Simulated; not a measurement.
# Second-order optical response of PH4Cl (model structure)

How strongly does PH4Cl (model structure) double the frequency of light? The cell was made here by substitution or stacking, whether or not such a phase is known. It was built so: All Br replaced by Cl and N replaced by P in the P-43m structure of H4BrN.

Program: an electronic-structure code. Level of theory: DFT, PBE, plane-wave PAW, default files, scalar-relativistic, independent-particle optical response without local fields. Results are calculated unless marked as measured.

## 1. Starting point

It takes space group P-43m (No. 215, cubic). The conventional cell has a = 4.206 Å, b = 4.206 Å, c = 4.206 Å, α = 90.00°, β = 90.00°, γ = 90.00°. Nearest to Cl lie 4 H at 2.56 Å. Nearest to P lie 4 H at 1.08 Å. Nearest to H lie 1 P at 1.08 Å. All Br replaced by Cl and N replaced by P in the P-43m structure of H4BrN. Farther neighbours and most contacts between anions are not listed.

Structure file:

```cif
data_structure
_symmetry_space_group_name_H-M 'P 1'
_symmetry_Int_Tables_number 1
_cell_length_a 4.2057
_cell_length_b 4.2057
_cell_length_c 4.2057
_cell_angle_alpha 90.000
_cell_angle_beta 90.000
_cell_angle_gamma 90.000
_cell_volume 74.39
loop_
_atom_site_label
_atom_site_type_symbol
_atom_site_fract_x
_atom_site_fract_y
_atom_site_fract_z
_atom_site_occupancy
Cl1 Cl 0.50000 0.50000 0.50000 1
P2 P 0.00000 0.00000 0.00000 1
H3 H 0.85200 0.14800 0.85200 1
H4 H 0.85200 0.85200 0.14800 1
H5 H 0.14800 0.85200 0.85200 1
H6 H 0.14800 0.14800 0.14800 1
```

## 2. Relaxation

The structure was built or cut out here, so it is relaxed before any spectrum is computed.

This step: DFT, PBE, plane-wave PAW, default files, scalar-relativistic, relaxation.

File input.yaml:

```yaml
crystal:
  lattice:
    - [4.20571429, 0.0, 0.0]
    - [0.0, 4.20571429, 0.0]
    - [0.0, 0.0, 4.20571429]
  atoms:
    - { symbol: Cl, position: [0.5, 0.5, 0.5] }
    - { symbol: P, position: [0.0, 0.0, 0.0] }
    - { symbol: H, position: [0.852, 0.148, 0.852] }
    - { symbol: H, position: [0.852, 0.852, 0.148] }
    - { symbol: H, position: [0.148, 0.852, 0.852] }
    - { symbol: H, position: [0.148, 0.148, 0.148] }
kpoints:
  mp_grid: { grid: [5, 5, 5] }
scf:
  occupations: { method: fermi_dirac, width: 0.05 }
hamiltonian:
  xc: pbe
  pseudopotentials: { kind: paw }
output:
  forces: true
  stress: true
relax:
  f_tol: 0.02
  max_steps: 50
  cell: {}
```

The run is started by

```bash
$ dft run input.yaml --threads 2 --pin off --max-ram 5120MiB --backend cpu --events-out ev --progress --plain --runs-dir out
```

Numbers of over 12 decimals in the logs are rounded to 6 here.

What it wrote:

```text
Engine: dft, x86_64-unknown-linux-gnu
Pseudopotentials: kind: paw
Pseudopotential: Cl, paw, valence charge 7, recommended cutoff 420 eV (normal), Cl.paw
Pseudopotential: P, paw, valence charge 5, recommended cutoff 420 eV (normal), P.paw
Pseudopotential: H, paw, valence charge 1, recommended cutoff 420 eV (normal), H.paw
Functional definition: PBE
  parameter kappa = 0.804
[...]
cell:  # Å, volume = 79.5574 Å³
    - [4.300908, 0, 0]
    - [0, 4.300908, 0]
    - [0, 0, 4.300908]
  atoms:
    - { symbol: Cl, position: [0.5, 0.5, 0.5] }
    - { symbol: P, position: [-9.538327526752558e-19, -2.0580445429344527e-18, -1.370597513979312e-18] }
    - { symbol: H, position: [0.808087, 0.191913, 0.808087] }
    - { symbol: H, position: [0.808087, 0.808087, 0.191913] }
    - { symbol: H, position: [0.191913, 0.808087, 0.808087] }
    - { symbol: H, position: [0.191913, 0.191913, 0.191913] }
[key lines of the parts left out:]
SCF converged after 6 iterations
Free energy (F): -1899.983298 eV
Fermi energy:    2.583528 eV
P = ⅓ Tr σ = -0.0144 GPa (-0.144 kbar)
```

The job ended after 2.2 s (2 threads of AMD EPYC 9R45, shared host; peak memory 0.39 GiB).

Relaxation path:

```
step  energy less that of the first step (eV)  largest force component (eV/Å)  pressure (GPa)  volume (Å³)
   1                                   0.0000                          9.9176           53.09        74.39
   2                                  -7.0097                          3.3173           19.37        78.08
   3                                  -8.3903                          1.2516            5.11        90.07
   4                                  -8.7424                          0.4265            1.16        86.79
   5                                  -8.8271                          0.1135            0.27        81.55
   6                                  -8.8362                          0.0177            0.14        79.45
   7                                  -8.8362                          0.0018            0.01        79.56
  8*                                  -8.8404                          0.0007           -0.01        79.56
```

Relaxation steps marked * repeat the geometry before them on a plane-wave basis chosen anew for their cell, so energy and pressure can jump there.

The run keeps the 24 symmetry operations that it works with, so distortions that break them were not tested.

| conventional cell, symmetrised | before | after | change |
| --- | --- | --- | --- |
| a (Å) | 4.206 | 4.301 | +2.3 % |
| b (Å) | 4.206 | 4.301 | +2.3 % |
| c (Å) | 4.206 | 4.301 | +2.3 % |
| volume (Å³/atom) | 12.40 | 13.26 | +6.9 % |

The atoms that moved most (Å, as changes of fractional coordinates times the final cell):

```
atom      dx      dy      dz  length
  H6   0.189   0.189   0.189   0.327
  H4  -0.189  -0.189   0.189   0.327
  H5   0.189  -0.189  -0.189   0.327
  H3  -0.189   0.189  -0.189   0.327
```

The relaxed structure:

```xyz
6
Lattice="4.3009 0.0000 0.0000 0.0000 4.3009 0.0000 0.0000 0.0000 4.3009" Properties=species:S:1:pos:R:3 pbc="T T T"
Cl    2.1505    2.1505    2.1505
P     0.0000    0.0000    0.0000
H     3.4755    0.8254    3.4755
H     3.4755    3.4755    0.8254
H     0.8254    3.4755    3.4755
H     0.8254    0.8254    0.8254
```

The relaxation ends with a largest force component of 7.3e-4 eV/Å and a pressure of -0.01 GPa.

## 3. Ground state and bands

The self-consistent density comes first; it also tells whether there is a gap, which decides the occupations and the need for a Drude term.

This step: DFT, PBE, plane-wave PAW, default files, scalar-relativistic, ground state.

File input.yaml:

```yaml
crystal:
  lattice:
    - [4.3009083819, 0.0, 0.0]
    - [0.0, 4.3009083819, 0.0]
    - [0.0, 0.0, 4.3009083819]
  atoms:
    - { symbol: Cl, position: [0.5, 0.5, 0.5] }
    - { symbol: P, position: [0.0, 0.0, 0.0] }
    - { symbol: H, position: [0.8080874739, 0.1919125261, 0.8080874739] }
    - { symbol: H, position: [0.8080874739, 0.8080874739, 0.1919125261] }
    - { symbol: H, position: [0.1919125261, 0.8080874739, 0.8080874739] }
    - { symbol: H, position: [0.1919125261, 0.1919125261, 0.1919125261] }
kpoints:
  mp_grid: { grid: [5, 5, 5] }
  band_path:
    path:
      - [[0.0, 0.0, 0.0], [0.0, 0.5, 0.0], [0.5, 0.5, 0.0], [0.0, 0.0, 0.0], [0.5, 0.5, 0.5], [0.0, 0.5, 0.0]]
      - [[0.5, 0.5, 0.0], [0.5, 0.5, 0.5]]
    npoints: 11
scf:
  occupations: { method: fermi_dirac, width: 0.05 }
  n_extra_bands: 10
hamiltonian:
  xc: pbe
  pseudopotentials: { kind: paw }
output:
  forces: true
  stress: true
  populations: true
  write_bands: true
  write_density: true
  write_potential: true
  elf: true
  volumetric_format: npy
```

What it wrote:

```text
[...]
Crystal: 6 atoms, lattice volume = 79.557 Å³
Basis set: ecut = 420 eV, 1551 PW (Γ), exchange–correlation on 60×60×60 points (8 copies of the dense FFT grid, shifted against one another)
Bands: 18, of which v1, the nominal top of the filled ones, is band 8 counted from 1 (7 counted from 0)
[...]
k-points: 10 of 125 (time reversal used)
[...]
SCF 1 converged in 6 iterations: F = -1899.983298 eV  dr2 = 2.61e-8
[...]
SCF converged after 6 iterations
Free energy (F): -1899.983298 eV
[...]
Fermi energy:    2.583568 eV
[...]
```

The job ended after 1.1 s (2 threads; peak memory 0.38 GiB; 2 s of CPU time).

This step gave:

| Item | Value |
| --- | --- |
| free energy | -1899.9833 eV |
| Fermi energy | 2.584 eV |
| gap by band count | 4.852 eV |
| electrons | 16 |
| symmetry operations | 24 |
| pressure | -0.01439 GPa |
| gap on the k-mesh | 4.852 eV |
| volume | 79.56 Å³ |
| gap on the path | 4.608 eV |
| least direct gap on the path | 4.815 eV |

There is a gap, 4.61 eV on the path. The cell is left with a pressure of 0.0 GPa after its relaxation.

## 4. Spectrum

The spectrum is a sum over vertical transitions between filled and empty bands at the fixed density, so many empty bands are needed.

This step: DFT, PBE, plane-wave PAW, default files, scalar-relativistic, independent-particle optical response without local fields.

input.yaml, the sections that differ from step 3:

```yaml
kpoints:
  mp_grid: { grid: [5, 5, 5] }
scf:
  occupations: { method: fixed }
output:
  optics:
    e_range: [0, 20]
    de: 0.05
    sigma: 0.1
    nscf_kmesh: { grid: [6, 6, 6] }
    bands: auto
# crystal, hamiltonian: as in step 3
```

What it wrote:

```text
[...]
Crystal: 6 atoms, lattice volume = 79.557 Å³
Basis set: ecut = 420 eV, 1551 PW (Γ)
Bands: 14, of which v1, the nominal top of the filled ones, is band 8 counted from 1 (7 counted from 0)
Symmetry: 24 space group operations
[...]
k-points: 10 of 125 (time reversal used)
[...]
SCF iter   1: F=—  HF=-1900.012989 eV  |F-HF|=—  |Δ(HF+E_count)|=         —  Δρ=5.91e-3  dr2=8.56e-2  ethr=1.77e-3  ⟨swp⟩=5.0  Hψ=793  notcnv=0  defer=30
[...]
SCF iter   8: F=-1899.983306 eV  HF=-1899.983306 eV  |F-HF|=7.73e-12  |Δ(HF+E_count)|=  6.03e-10  Δρ=1.19e-7  dr2=6.61e-12  ethr=1.00e-12  ⟨swp⟩=9.3  Hψ=899  notcnv=0
SCF 1 converged in 8 iterations: F = -1899.983306 eV  dr2 = 6.61e-12
[...]
NSCF: frozen V_eff on 20 k-points
output.optics: what the bands over the 49 summed would add to eps1, eps2 and the energy-loss function is held between a lower and an upper bound (5 Lanczos steps). eps1, eps2 and their loss function (loss_summed_bands) are given on every row as the summed bands alone make them. Along an axis, on a row where the two bounds hold the loss function to about 1 % of the greater of itself and 0.5 % of |1/eps|, its cell (loss_completed) is given, with the completed eps1 and eps2 that it is formed of (a cell that is left empty reads nan in the table and null in the record). The two bounds hold it so along every axis on all 401 rows up to 20.000 eV. [rest of the remark cut]
SCF converged after 8 iterations
Free energy (F): -1899.983306 eV
[...]
Internal energy: -1899.983306 eV  (E = F + TS)
E sigma→0 (E₀):  -1899.983306 eV
Fermi energy:    0.181391 eV
[...]
--- Band table (eV; the first three rows and the last of 10) ---
  k-point 0: bands = [... 4 lower, -4.4036, 0.1814, 0.1814, 0.1814, 5.2118, 6.1862, 6.1862, 6.7753, ... 2 higher]
  k-point 1: bands = [... 4 lower, -4.3438, -0.2303, 0.0552, 0.0552, 5.8817, 6.4183, 6.4533, 6.7532, ... 2 higher]
  k-point 2: bands = [... 4 lower, -4.2402, -0.7879, -0.1556, -0.1556, 6.6763, 6.7564, 6.7564, 7.1192, ... 2 higher]
  k-point 9: bands = [... 4 lower, -4.7708, -0.7181, -0.7181, -0.5561, 5.5445, 6.1260, 6.1260, 8.2877, ... 2 higher]
```

Elapsed: 6 s, on 2 threads; peak memory 0.57 GiB.

The column dr2 measures how far the density is from self-consistency, as an energy; F and HF (Harris–Foulkes) agree once it is small.

Read-outs, printed or worked out from the files:

- electronic dielectric constant ε∞, mean over x, y and z (by symmetry where fewer were run): 3.619
- absorption onset, first axis (α over 10⁴ cm⁻¹, or the direct gap if that lies higher): 4.815 eV
- main peak of Im epsilon, first axis: 5.834 eV
- least direct gap on the mesh: 4.815 eV
- bands summed: 49
- spectra valid up to: 33.02 eV
- program's estimate of the k-sum error in Im epsilon: 0.06 %
- electrons in the f-sum: 13.64

The Im ε, any direction by photon energy; read off at these points:

```
photon energy (eV)  Im ε, any direction
              4.50                    0
              5.00                 1.29
              5.50                 6.83
              5.85                 10.8
              6.00                 8.77
              6.50                 4.58
              7.00                 2.44
              7.50                 1.98
              8.00                 1.16
              8.50                0.783
              9.00                0.656
              9.50                 1.22
             10.00                 4.91
             10.50                 5.51
             10.80                 7.85
             11.00                 5.66
             11.50                 3.88
             12.00                 2.41
             12.50                 1.95
             13.00                 2.40
             13.50                 1.51
             14.00                 1.48
             14.50                 1.09
             15.00                 1.02
             15.50                0.891
             16.00                0.667
             16.50                0.603
             17.00                0.728
             17.50                0.858
             18.00                0.483
             18.50                0.424
             19.00                0.313
             19.50                0.291
             20.00                0.203
```

## 5. Second-order susceptibility

The static χ(2) follows from first-order wave functions by the 2n+1 theorem, local fields included.

This step: DFT, PBE, plane-wave PAW, default files, scalar-relativistic, static second-order response by perturbation theory.

input.yaml: that of step 4 with these lines changed.

```diff
@@ -19,8 +19,3 @@
   pseudopotentials: { kind: paw }
-output:
-  optics:
-    e_range: [0, 20]
-    de: 0.05
-    sigma: 0.1
-    nscf_kmesh: { grid: [6, 6, 6] }
-    bands: auto
+dielectric:
+  raman: true
```

What it wrote:

```text
[...]
Crystal: 6 atoms, lattice volume = 79.557 Å³
Basis set: ecut = 420 eV, 1551 PW (Γ), exchange–correlation on 60×60×60 points (8 copies of the dense FFT grid, shifted against one another)
Bands: 14, of which v1, the nominal top of the filled ones, is band 8 counted from 1 (7 counted from 0)
[...]
k-points: 27 of 125 (irreducible under 4 space group operations, time reversal used)
[...]
SCF 1 converged in 8 iterations: F = -1899.983298 eV  dr2 = 6.19e-12
[...]
DFPT response loops at Γ: preconditioner auto → none (the input reference at scf.mixing.eps_inf says where Resta's filter doesn't serve); β = 0.50; Broyden in place of MSR1
[...]
Bands: 9, of which v1, the nominal top of the filled ones, is band 8 counted from 1 (7 counted from 0)
k-points: 10 of 216 (time reversal used)
[...]
SCF 1 converged in 5 iterations: F = -1899.981534 eV  dr2 = 2.13e-11
[...]
SCF converged after 8 iterations
Free energy (F): -1899.983298 eV
[...]
Fermi energy:    0.181387 eV
[...]
ε∞ (high-frequency dielectric tensor):
[...]
solved inside a basis spanned on kpoints, on 6×6×6 k-points: ε∞ is read to err by 8.1e-3, Z* by 7.8e-3 e (field_mesh: kpoints solves on kpoints); Z* is corrected for what the basis lacks
[...]
```

Elapsed: 13 s, on 2 threads; peak memory 0.59 GiB.

Numbers from this step:

- largest chi(2) component at low energy: 12.30 pm/V

Static second-order susceptibility; symmetry ties some of these components together. Chi2, by row:

```csv
component,χ(2) (pm/V),d (pm/V)
xyz,12.3,6.15
```

## 6. Summary of results

```json
{"gap on the path": "4.61 eV", "least direct gap on the path": "4.82 eV", "electronic dielectric constant ε∞, mean over x, y and z (by symmetry where fewer were run) (independent particles)": "3.62", "absorption onset, first axis (α over 10⁴ cm⁻¹, or the direct gap if that lies higher)": "4.82 eV", "main peak of Im epsilon, first axis": "5.83 eV", "largest chi(2) component at low energy (second-order susceptibility)": "12.3 pm/V"}
```

**Reading.** The largest component at low energy is 12.3 pm/V. In the base spectrum excitons and phonon-assisted transitions are missing, and so are local fields; PBE gaps are as a rule too small, which pulls the onset down and ε∞ up. In the base run ε includes the program's bounded estimate of what the bands above those summed add.

[Logs are printed without paths, hosts, clocks, repeated set-up lines and the standing remarks that a program may print on its own settings, such as how far it seeks lower states.]

[Hosts, paths, dates, database ids (printed as entryN), source tags and the programs' standing remarks are cut or masked in the printed files.]
